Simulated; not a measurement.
# The substitutional impurity I_C in SiC (F-43m) at charge −1, part 2 of 2

Wanted: the geometry of I_C at charge −1 in SiC (F-43m), and the states that it brings. We take a cell of 54 host atoms with 1 C taken out and 1 I put in.

Plane-wave PAW DFT, r2SCAN; relaxation and single points of a defect supercell at fixed charge in a uniform background.

So far: Set-up; Geometry, r2SCAN.

### 2. Geometry, r2SCAN (continued)

Level of this step: plane-wave PAW DFT, r2SCAN; relaxation of all atoms of a defect supercell at fixed charge in a uniform background; PAW set soft_1.

The steps of the relaxation:

```
step  energy less that of the first step (eV)  largest force component (eV/Å)
   1                                   0.0000                         15.9372
   2                                 -12.3470                          7.1857
   3                                 -18.8559                          2.9901
   4                                 -20.8518                          0.7640
   5                                 -20.9437                          0.1527
   6                                 -20.9496                          0.0320
   7                                 -20.9501                          0.0052
```

The atoms that moved most (Å, from the sites as typed, ahead of the random displacement, the mean shift of all atoms taken out):

```
atom      dx      dy      dz  length
Si27  -0.341  -0.341  -0.341   0.590
Si45  -0.332   0.333   0.333   0.576
Si29   0.333   0.332  -0.332   0.576
Si33   0.331  -0.331   0.332   0.574
 C26  -0.034  -0.034   0.031   0.058
 C10   0.031  -0.034  -0.034   0.058
 C46   0.029   0.035   0.035   0.058
 C22  -0.034   0.031  -0.034   0.057
```

The largest force component ends at 0.0052 eV/Å, within the tolerance of 0.02 eV/Å. The energy fell by 20.95 eV, counted from the randomly displaced start.

Neighbours of I28 at the end:

```
atom  distance (Å)
Si33         2.463
Si29         2.463
Si45         2.464
Si27         2.473
 C22         3.125
 C26         3.126
 C10         3.126
 C40         3.128
 C24         3.128
 C44         3.129
 C12         3.129
 C32         3.130
 C16         3.130
 C46         3.134
 C30         3.134
 C34         3.134
```

### 3. Single point

This run also reports how far each state near the gap is spread, and the spin density at the nuclei.

File qm1_M2.point/input.yaml:

```yaml
crystal:
  checkpoint: "../qm1_M2.relax.run"
  host: checkpoint
total_charge: -1
basis:
  ecutwfc: 500
  xc_grid: 2
hamiltonian:
  xc: r2scan
  pseudopotentials: { kind: paw, paw: { folder: soft_1 } }
kpoints:
  mp_grid: { grid: [2, 2, 2], shift: [0.5, 0.5, 0.5] }
magnetization:
  spin_polarized: true
  initial_magnetization: 2
  spin_locking: { lock_magnetization: hard }
scf:
  occupations: { method: fixed }
  max_iter: 80
output:
  forces: true
  eigenvalues: true
  charged_corrections:
    epsilon: 7.06
    static_epsilon: 10.43
    defect_position: [0.416667, 0.416667, 0.416667]
  eigenstates: { localisation: true }
  populations: true
  efg: {}
checkpoint:
  read: "../qm1_M2.relax.run"
  write: "../qm1_M2.point.run"
  compress: false
  write_wavefunctions: false
  write_every: 100000
```

The run is started by

```console
> dft run input.yaml --threads 4 --pin off --max-ram 7536MiB --backend cpu --events-out ev --progress --plain --runs-dir out
```

Numbers of over 12 decimals in the logs are rounded to 6 here.

What it wrote:

```text
[...]
crystal.checkpoint: the structure is that of <dir>, a `relax` run, at its step 7: its result, under r2scan at a charge of -1 e; 54 atoms read, 0 with a starting moment; crystal.structure_sha256 for this input is
I: output.efg is read without spin–orbit coupling, which moves field gradients at and beside such atoms by some per cent and up to a factor of two; PAW files take it under magnetization.noncollinear and magnetization.spin_orbit
[...]
Crystal: 54 atoms, lattice volume = 558.142 Å³
Basis set: ecut = 500 eV, 14163 PW (Γ), exchange–correlation on 144×144×144 points (8 copies of the dense FFT grid, shifted against one another)
Bands: 170, of which v1, the nominal top of the filled ones, is band 115 counted from 1 (114 counted from 0)
Symmetry: 1 space group operations
[...]
k-points: 4 of 8 (time reversal used)
[...]
Stability of the state it starts from, as read at its close in the collinear treatment: not read, because the mixer in use, unlike msr1, does not test its closes by its own steps (another_mixer); its run was given moments
Starting moments: Σ|m| = 2 μB on 54 of 54 sites; this step starts from the density that it was given
[...]
SCF iter   1: F=—  HF=-31319.458225 eV  |F-HF|=—  |Δ(HF+E_count)|=         —  Δρ=2.42e-7 (↑2.42e-7 ↓2.42e-7)  dr2=1.12e-9  dr2_τ=4.14e-12  dr2_m=3.12e-12  M=2.000 μB ∫|m|=2.098 μB  β_m=1.20  ethr=1.55e-12  ⟨swp⟩=3.9  Hψ=3201  notcnv=0
[...]
SCF iter   2: F=-31319.458225 eV  HF=-31319.458225 eV  |F-HF|=2.47e-10  |Δ(HF+E_count)|=  2.36e-10  Δρ=1.85e-7 (↑1.85e-7 ↓1.84e-7)  dr2=6.50e-10  dr2_τ=2.28e-12  dr2_m=6.19e-13  M=2.000 μB ∫|m|=2.098 μB  ethr=1.00e-12  ⟨swp⟩=1.9  Hψ=1830  notcnv=0
SCF 1 converged in 2 iterations: F = -31319.458225 eV  dr2 = 6.50e-10
[...]
this state was not tested for a lower state beside it, because the mixer in use, unlike msr1, does not test its closes by its own steps (another_mixer; see scf.mixing.algorithm and scf.lower_state_search)
SCF converged after 2 iterations
Magnetization: 2.0000 μB (116.0000 up, 114.0000 down)
Absolute magnetization: 2.1014 μB (∫|ρ↑−ρ↓|, with the PAW one-centre terms)
[...]
Per-site moments (μB) at R_I (Å): [(0.00285163, 0.766173), (0.014010, 0.766173), (0.013075, 0.775498), [... 51 left out ...]
Free energy (F): -31319.458225 eV
[...]
Internal energy: -31319.458225 eV  (E = F + TS)
E sigma→0 (E₀):  -31319.458225 eV
Fermi energy:    12.288707 (↑ 12.288707, ↓ 11.969795) eV
[...]
--- Forces (eV/Å), atoms counted from 1 ---
  atom   1  Si     0.00014952     0.00006216    -0.00007435
  atom   2  C     -0.00015950     0.00027640     0.00009306
  [... 7 atoms left out ...]
  atom  10  C     -0.00104427     0.00008735    -0.00067679
  [... 1 atom left out ...]
  atom  12  C     -0.00012240    -0.00075832     0.00070975
  [... 9 atoms left out ...]
  atom  22  C     -0.00190874     0.00013832    -0.00200794
  [... 1 atom left out ...]
  atom  24  C      0.00088879     0.00212907    -0.00262455
  [... 2 atoms left out ...]
  atom  27  Si     0.00287119     0.00194562     0.00383995
  atom  28  I      0.00006700    -0.00294379     0.00147714
  atom  29  Si    -0.00502870    -0.00377641     0.00464389
  [... 3 atoms left out ...]
  atom  33  Si    -0.00133301     0.00086971    -0.00242816
  [... 6 atoms left out ...]
  atom  40  C     -0.00202595     0.00310843     0.00136767
  [... 4 atoms left out ...]
  atom  45  Si     0.00446967    -0.00521451    -0.00475752
  [... 9 atoms left out ...]
  max |Σ_I F_I| component: 5.17e-4 eV/Å
--- PAW observables at the nuclei: V_zz in 10²¹ V/m², potentials from the cell's mean, atoms counted from 1 ---
  [... 18 lines on atoms farther from the defect left out ...]
  atom  10  C  V_zz =    +0.832806   η = 0.7539   by run symmetry: allowed
            electrostatic potential = -419.368394 V   contact ρ = 865.827605 e/Å³   contact ρ_s (e/Å³): all electrons +0.225135, valence +0.236912
  [... 2 lines on atoms farther from the defect left out ...]
  atom  12  C  V_zz =    +0.831268   η = 0.9121   by run symmetry: allowed
[...]
atom  22  C  V_zz =    +0.832427   η = 0.7541   by run symmetry: allowed
[...]
atom  24  C  V_zz =    +0.830749   η = 0.9114   by run symmetry: allowed
[...]
atom  27  Si V_zz =    +5.301769   η = 0.0006   by run symmetry: allowed
[...]
atom  28  I  V_zz =    +0.297044   η = 0.5501   by run symmetry: allowed
[...]
atom  29  Si V_zz =    +5.660155   η = 0.0169   by run symmetry: allowed
[...]
atom  33  Si V_zz =    +5.691071   η = 0.0167   by run symmetry: allowed
[...]
atom  40  C  V_zz =    +0.830945   η = 0.9110   by run symmetry: allowed
[...]
atom  45  Si V_zz =    +5.649640   η = 0.0164   by run symmetry: allowed
[...]
--- Charged-cell corrections in eV (Makov–Payne, q = -1.000 e, ε = 7.060 of the electrons, 10.430 with the ions) ---
[...]
E_corr1          = +0.357746  (monopole, q²α_M/2εL)
  F Makov-Payne    = n/a  (the rows are of the electrons' constant alone; dft place-levels tells what screens the charge)
[...]
--- Band table (eV; the first three rows and the last of 8) ---
[...]
[... further k-points left out ...]
--- Löwdin populations: 54 sites ---
  site symbol       q [e]    m [muB]
     0     Si      2.9653     0.0152
     1      C      4.9848     0.0198
  [... 7 atoms left out ...]
     9      C      5.0058     0.0378
  [... 1 atom left out ...]
    11      C      5.0056     0.0434
  [... 9 atoms left out ...]
    21      C      5.0058     0.0379
  [... 1 atom left out ...]
    23      C      5.0057     0.0435
  [... 2 atoms left out ...]
    26     Si      3.1690     0.1270
    27      I     16.3794     0.0702
    28     Si      3.1597     0.1413
  [... 3 atoms left out ...]
    32     Si      3.1593     0.1403
  [... 6 atoms left out ...]
    39      C      5.0057     0.0436
  [... 4 atoms left out ...]
    44     Si      3.1600     0.1416
  [... 9 atoms left out ...]
  spilling = 0.012096 (of n_electrons = 230.000000)
```

Elapsed: 55 s, on 4 threads of Arm Neoverse V1, shared host; peak memory 2.8 GiB.

States next to the filling edge at the first k-point, on the run's own zero (eigenstates.tsv). The participation number counts the atoms that a state is spread over, of 54; bands count from 0.

```
spin  band  energy (eV)  occupation  participation  largest share on  share
down   108        9.261        1.00           22.5               I28   0.12
down   109        9.409        1.00           34.5               I28   0.05
down   110        9.410        1.00           34.5               I28   0.05
down   111        9.922        1.00           25.1               I28   0.10
down   112        9.923        1.00           25.0               I28   0.10
down   113       11.970        1.00           32.6              Si27   0.09
down   114       12.364        0.00           32.2              Si45   0.09
down   115       12.367        0.00           32.2              Si33   0.10
down   116       13.014        0.00           31.5              Si27   0.10
down   117       13.342        0.00           43.8              Si45   0.04
down   118       13.342        0.00           43.8              Si33   0.04
  up   110        9.376        1.00           33.8               I28   0.06
  up   111        9.874        1.00           25.9               I28   0.10
  up   112        9.875        1.00           25.8               I28   0.10
  up   113       11.314        1.00           29.5              Si27   0.09
  up   114       11.676        1.00           24.7              Si45   0.11
  up   115       11.680        1.00           24.6              Si33   0.13
  up   116       12.350        0.00           23.8              Si27   0.14
  up   117       13.230        0.00           44.2              Si37   0.04
  up   118       13.231        0.00           44.2              Si13   0.04
  up   119       13.378        0.00           46.2               Si1   0.05
  up   120       13.806        0.00           38.8              Si31   0.05
```

Under r2SCAN at the first k-point of a 2×2×2 shifted mesh, the highest filled state is spin down, spread over 33 of 54 atoms, and the lowest empty one, 0.38 eV above it, is spin up, spread over 24 of 54 atoms.

Valence electrons by atom (Löwdin), nearest atoms first, with the excess over far atoms of the same element, which can also hold differences between inequivalent host sites (the log counts sites from 0):

```
atom  distance from the centre (Å)  electrons  excess
 I28                          0.01     16.379       -
Si29                          2.46      3.160   0.183
Si45                          2.46      3.160   0.183
Si33                          2.46      3.159   0.182
Si27                          2.48      3.169   0.192
 C24                          3.12      5.006   0.018
 C12                          3.13      5.006   0.018
 C22                          3.13      5.006   0.018
```

The atoms' spheres hold 0.63 of the 2 μB, none over 0.03 μB.

Contact couplings A = (2/3) μ0 ge μB gN μN ρs / (2S h), for each element's most abundant magnetic isotope:

```
atom  isotope  distance from the centre (Å)  contact spin density (e/Å³)  A (MHz)
 I28     127I                          0.01                        0.986     65.8
Si45     29Si                          2.46                        0.377    -24.9
Si29     29Si                          2.46                        0.376    -24.8
Si33     29Si                          2.46                        0.371    -24.5
 C40      13C                          3.13                        0.291     24.2
 C24      13C                          3.12                        0.290     24.2
 C44      13C                          3.13                        0.290     24.1
 C12      13C                          3.13                        0.289     24.1
 C32      13C                          3.13                        0.289     24.1
 C16      13C                          3.13                        0.289     24.1
```

From the caveats of place-levels on the r2SCAN run of this state at a 2×2×2 shifted mesh, each cut to its opening words:

- charge −1 (2 μB): it parts from the run at its places by a charge that spreads by about 1.8 Å along one vector (1.3 Å or more is wide), by the spins about the atoms, where the [...]
- charge −1 (2 μB): its alignment with the host at atomic sites is doubtful: the mean over the far sites moves by +0.0557 eV from their farther parts to their nearer, more than [...]
- charge −1 (2 μB): flagged: stability check not made

### 4. What came out

```yaml
charge: −1
total_moment: 2.00 μB, locked in the input
energy_over_the_lowest_state_of_this_charge_uncorrected: 0.07 eV
energy_gained_in_the_first_finished_relaxation_of_this_state_as_set_up: 20.95 eV, from the randomly displaced start
largest_displacement_from_the_ideal_sites: 0.59 Å
neighbours_of_i28: Si 2.46, Si 2.46, Si 2.46, Si 2.47, C 3.13, C 3.13, C 3.13, C 3.13, C 3.13, C 3.13, C 3.13, C 3.13, C 3.13, C 3.13 Å
move_of_i28_off_its_site: 0.00 Å
highest_filled_state_at_the_first_k_point: spin down, spread over 33 of 54 atoms
lowest_empty_state_at_the_first_k_point: 0.38 eV above it, spin up, spread over 24 of 54 atoms
```

In words: At charge −1 the cell relaxes by 20.95 eV from its start (a figure that depends in part on that start) in its first finished relaxation; after the last one (r2SCAN) atoms stand up to 0.59 Å from the ideal sites; at the first k-point the highest filled state is spread over 33 of 54 atoms and the lowest empty one lies 0.38 eV above it. place-levels (r2SCAN) holds charge −1 at 0 μB (lowest) and 2 μB (0.08 eV over the lowest), and puts (0/−1) at 1.88 eV (with band filling) (no change of the lowest state) above the valence top, with a gap of 1.71 eV. Another run of this charge, with another spin or start, lies 0.07 eV lower under r2SCAN at a 2×2×2 shifted mesh, a margin that sampling or further relaxation can turn. The energy fell by 20.950 eV from the randomly displaced start; against the sites as typed, Si27 ends farthest off, by 0.59 Å, once the mean shift is taken out. Under r2SCAN the spin or a carrier reads as spread out; as far as it is, those hyperfine couplings shrink as the cell grows and aren't those of a centre alone. Limits: r2SCAN makes the gap too small and tends to spread out bound carriers; spin–orbit coupling, which can matter with heavy atoms, is left out.

[Logs are printed without paths, hosts, clocks, repeated set-up lines and the standing remarks that a program may print on its own settings, such as how far it seeks lower states.]

[Hosts, paths, dates, database ids (printed as entryN), source tags and the programs' standing remarks are cut or masked in the printed files.]

[A defect's name tells the site on which it was built; relaxed atoms can leave that site.]

[For some hosts the program warned that the k-mesh of the response run may be too coarse for force constants and the static dielectric constant; such warnings are not shown here.]
